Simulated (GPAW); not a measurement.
# Cost against accuracy in the optics of PbSe (Clausthalite), part 2 of 2

Aim: to see which settings the spectrum of PbSe (Clausthalite) depends on, and what each costs.

GPAW 26.7.0; DFT, PBE, plane-wave PAW (GPAW data sets), scalar-relativistic, RPA, optical limit.

So far. Step 7 (Scissors of 1.2 eV): ε∞ goes from 27.4 to 15.6, at about the same cost with the bands' step included (this step alone took 21 s, against 21 s). Step 7 (Scissors of 1.2 eV): The most distinct maxima of the Im ε (base run) lie at 0.24 and 2.39 eV, the highest at 2.39 eV. 

## Step 8: Scissors of 1.6 eV (continued)

The runs together. Table of Im ε by photon energy; read off at these points:

```
photon energy (eV)  base run  scissors of 1.6 eV
              0.00         0                   0
              0.24      7.94              0.0794
              0.50      2.57               0.176
              1.00      3.60               0.475
              1.50      11.1                1.80
              2.00      21.2                5.04
              2.39      50.2                2.42
              2.50      43.5                2.93
              3.00      16.5                11.1
              3.50      17.5                16.4
              4.00      7.00                50.3
              4.50      4.99                18.2
              5.00      3.52                17.8
              5.50      3.05                9.21
              6.00      2.40                5.21
              6.50      2.36                3.71
              7.00      2.64                3.22
              7.50      2.32                2.55
              8.00      2.79                2.51
              8.50      2.49                2.61
              9.00      1.97                2.32
              9.50      1.57                2.87
             10.00      1.69                2.48
             10.50      1.32                2.04
             11.00      1.29                1.66
             11.50      1.16                1.76
             12.00      1.06                1.31
             12.50     0.963                1.33
             13.00      1.07                1.07
             13.50     0.868                1.13
```

ε∞ goes from 27.4 to 14.0, at about the same cost with the bands' step included (this step alone took 21 s, against 21 s).

## Step 9: Scissors of 2 eV

df.py reads:

```python
from gpaw.response.df import DielectricFunction

df = DielectricFunction('full.gpw', frequencies={'type': 'nonlinear', 'domega0': 0.03, 'omega2': 8},
                        ecut=50,
                        eta=0.15,
                        nbands=38,
                        eshift=2.0,
                        txt='df.txt')
for direction in ['x']:
    df.get_dielectric_function(xc='RPA', direction=direction, filename=f'df_{direction}.csv')
```

The run is started by

```bash
$ OMP_NUM_THREADS=1 python df.py
```

Wall time 21 s (1 thread of Arm Neoverse N1, shared host); peak memory 0.3 GiB.

Read-outs, printed or worked out from the files:

| Property | Result |
| --- | --- |
| electronic dielectric constant ε∞, mean over x, y and z (by symmetry where fewer were run) | 12.83 |
| main peak of Im epsilon, first axis | 4.392 eV |

The runs together. The Im ε by photon energy; read off at these points:

```
photon energy (eV)  base run  scissors of 2 eV
             0.000         0                 0
             0.250      7.95            0.0554
             0.500      2.57             0.115
             0.750      1.89             0.185
             1.000      3.60             0.275
             1.250      8.97             0.403
             1.500      11.1             0.621
             1.750      11.9              1.11
             2.000      21.2              2.88
             2.250      40.1              9.09
             2.394      50.2              5.19
             2.500      43.5              3.24
             2.750      22.0              2.36
             3.000      16.5              3.99
             3.250      18.6              9.27
             3.500      17.5              11.4
             3.750      13.6              12.2
             4.000      7.00              21.4
             4.250      5.93              40.4
             4.380      5.14              50.6
             4.500      4.99              44.1
             4.750      4.29              22.3
             5.000      3.52              16.8
             5.250      3.45              18.8
             5.500      3.05              17.8
             5.750      2.65              13.9
             6.000      2.40              7.20
             6.250      2.59              6.06
             6.500      2.36              5.12
             6.750      2.31              4.43
             7.000      2.64              3.63
             7.250      2.19              3.54
             7.500      2.32              3.14
             7.750      2.83              2.73
             8.000      2.79              2.48
             8.250      2.44              2.66
             8.500      2.49              2.43
             8.750      2.12              2.38
             9.000      1.97              2.68
             9.250      1.81              2.26
             9.500      1.57              2.39
             9.750      1.63              2.90
            10.000      1.69              2.86
            10.250      1.31              2.52
            10.500      1.32              2.55
            10.750      1.29              2.17
            11.000      1.29              2.03
            11.250      1.09              1.86
            11.500      1.16              1.62
            11.750      1.21              1.69
            12.000      1.06              1.74
            12.250      1.03              1.35
            12.500     0.963              1.36
            12.750     0.935              1.33
            13.000      1.07              1.34
            13.250     0.969              1.14
            13.500     0.868              1.20
            13.750     0.593              1.26
```

ε∞ goes from 27.4 to 12.8, at about the same cost with the bands' step included (this step alone took 21 s, against 21 s).

The most distinct maxima of the Im ε (base run) lie at 0.24 and 2.39 eV, the highest at 2.39 eV. 

## Step 10: Runs side by side

Times include the step that made the bands; memory is that of the last step alone.

Times are for 1 thread of Arm Neoverse N1, shared host. Results by setting:

```
no.                       run  electronic dielectric constant ε∞, mean over x, y and z (by symmetry where fewer were run)   time  memory (GiB)
  1  dielectric function, RPA                                                                                       27.40  3 min           0.3
  2        scissors of 0.4 eV                                                                                       21.01  3 min           0.3
  3        scissors of 0.8 eV                                                                                       17.72  3 min           0.3
  4        scissors of 1.2 eV                                                                                       15.60  3 min           0.3
  5        scissors of 1.6 eV                                                                                       14.04  3 min           0.3
  6          scissors of 2 eV                                                                                       12.83  3 min           0.3
```

## Step 11: Summary of results

| Quantity | Value |
| --- | --- |
| electronic dielectric constant ε∞, mean over x, y and z (by symmetry where fewer were run) (RPA) | 27.4 |

What this shows: ε∞ moves most in “scissors of 2 eV” (-53 %), “scissors of 1.6 eV” (-49 %) and “scissors of 1.2 eV” (-43 %). On the mesh the gap is 0.24 eV and the least direct gap 0.24 eV. Across the runs of step 10 the electronic dielectric constant ε∞, mean over x, y and z (by symmetry where fewer were run) runs from 12.8 (scissors of 2 eV) to 27.4 (dielectric function, RPA). Excitons and phonon-assisted transitions are missing; PBE gaps are as a rule too small, which pulls the onset down and ε∞ up, while the missing spin-orbit coupling works the other way with such heavy atoms. Spin-orbit coupling is left out although heavy atoms are present. The gap is small and seen on the mesh alone; bands may touch between the points, and no carriers' term was added. In the base run the sum runs over mesh points 0.18 Å⁻¹ apart with no interpolation, so peaks are partly noise of the mesh; over so small a direct gap single mesh points weigh heavily, so ε∞, n and their changes from run to run can be far off.

[Machine, clock and banner lines and Python warnings are left out of the logs.]

[Logs are printed without paths, hosts, clocks, repeated set-up lines and the standing remarks that a program may print on its own settings, such as how far it seeks lower states.]

[Hosts, paths, dates, database ids (printed as entryN), source tags and the programs' standing remarks are cut or masked in the printed files.]
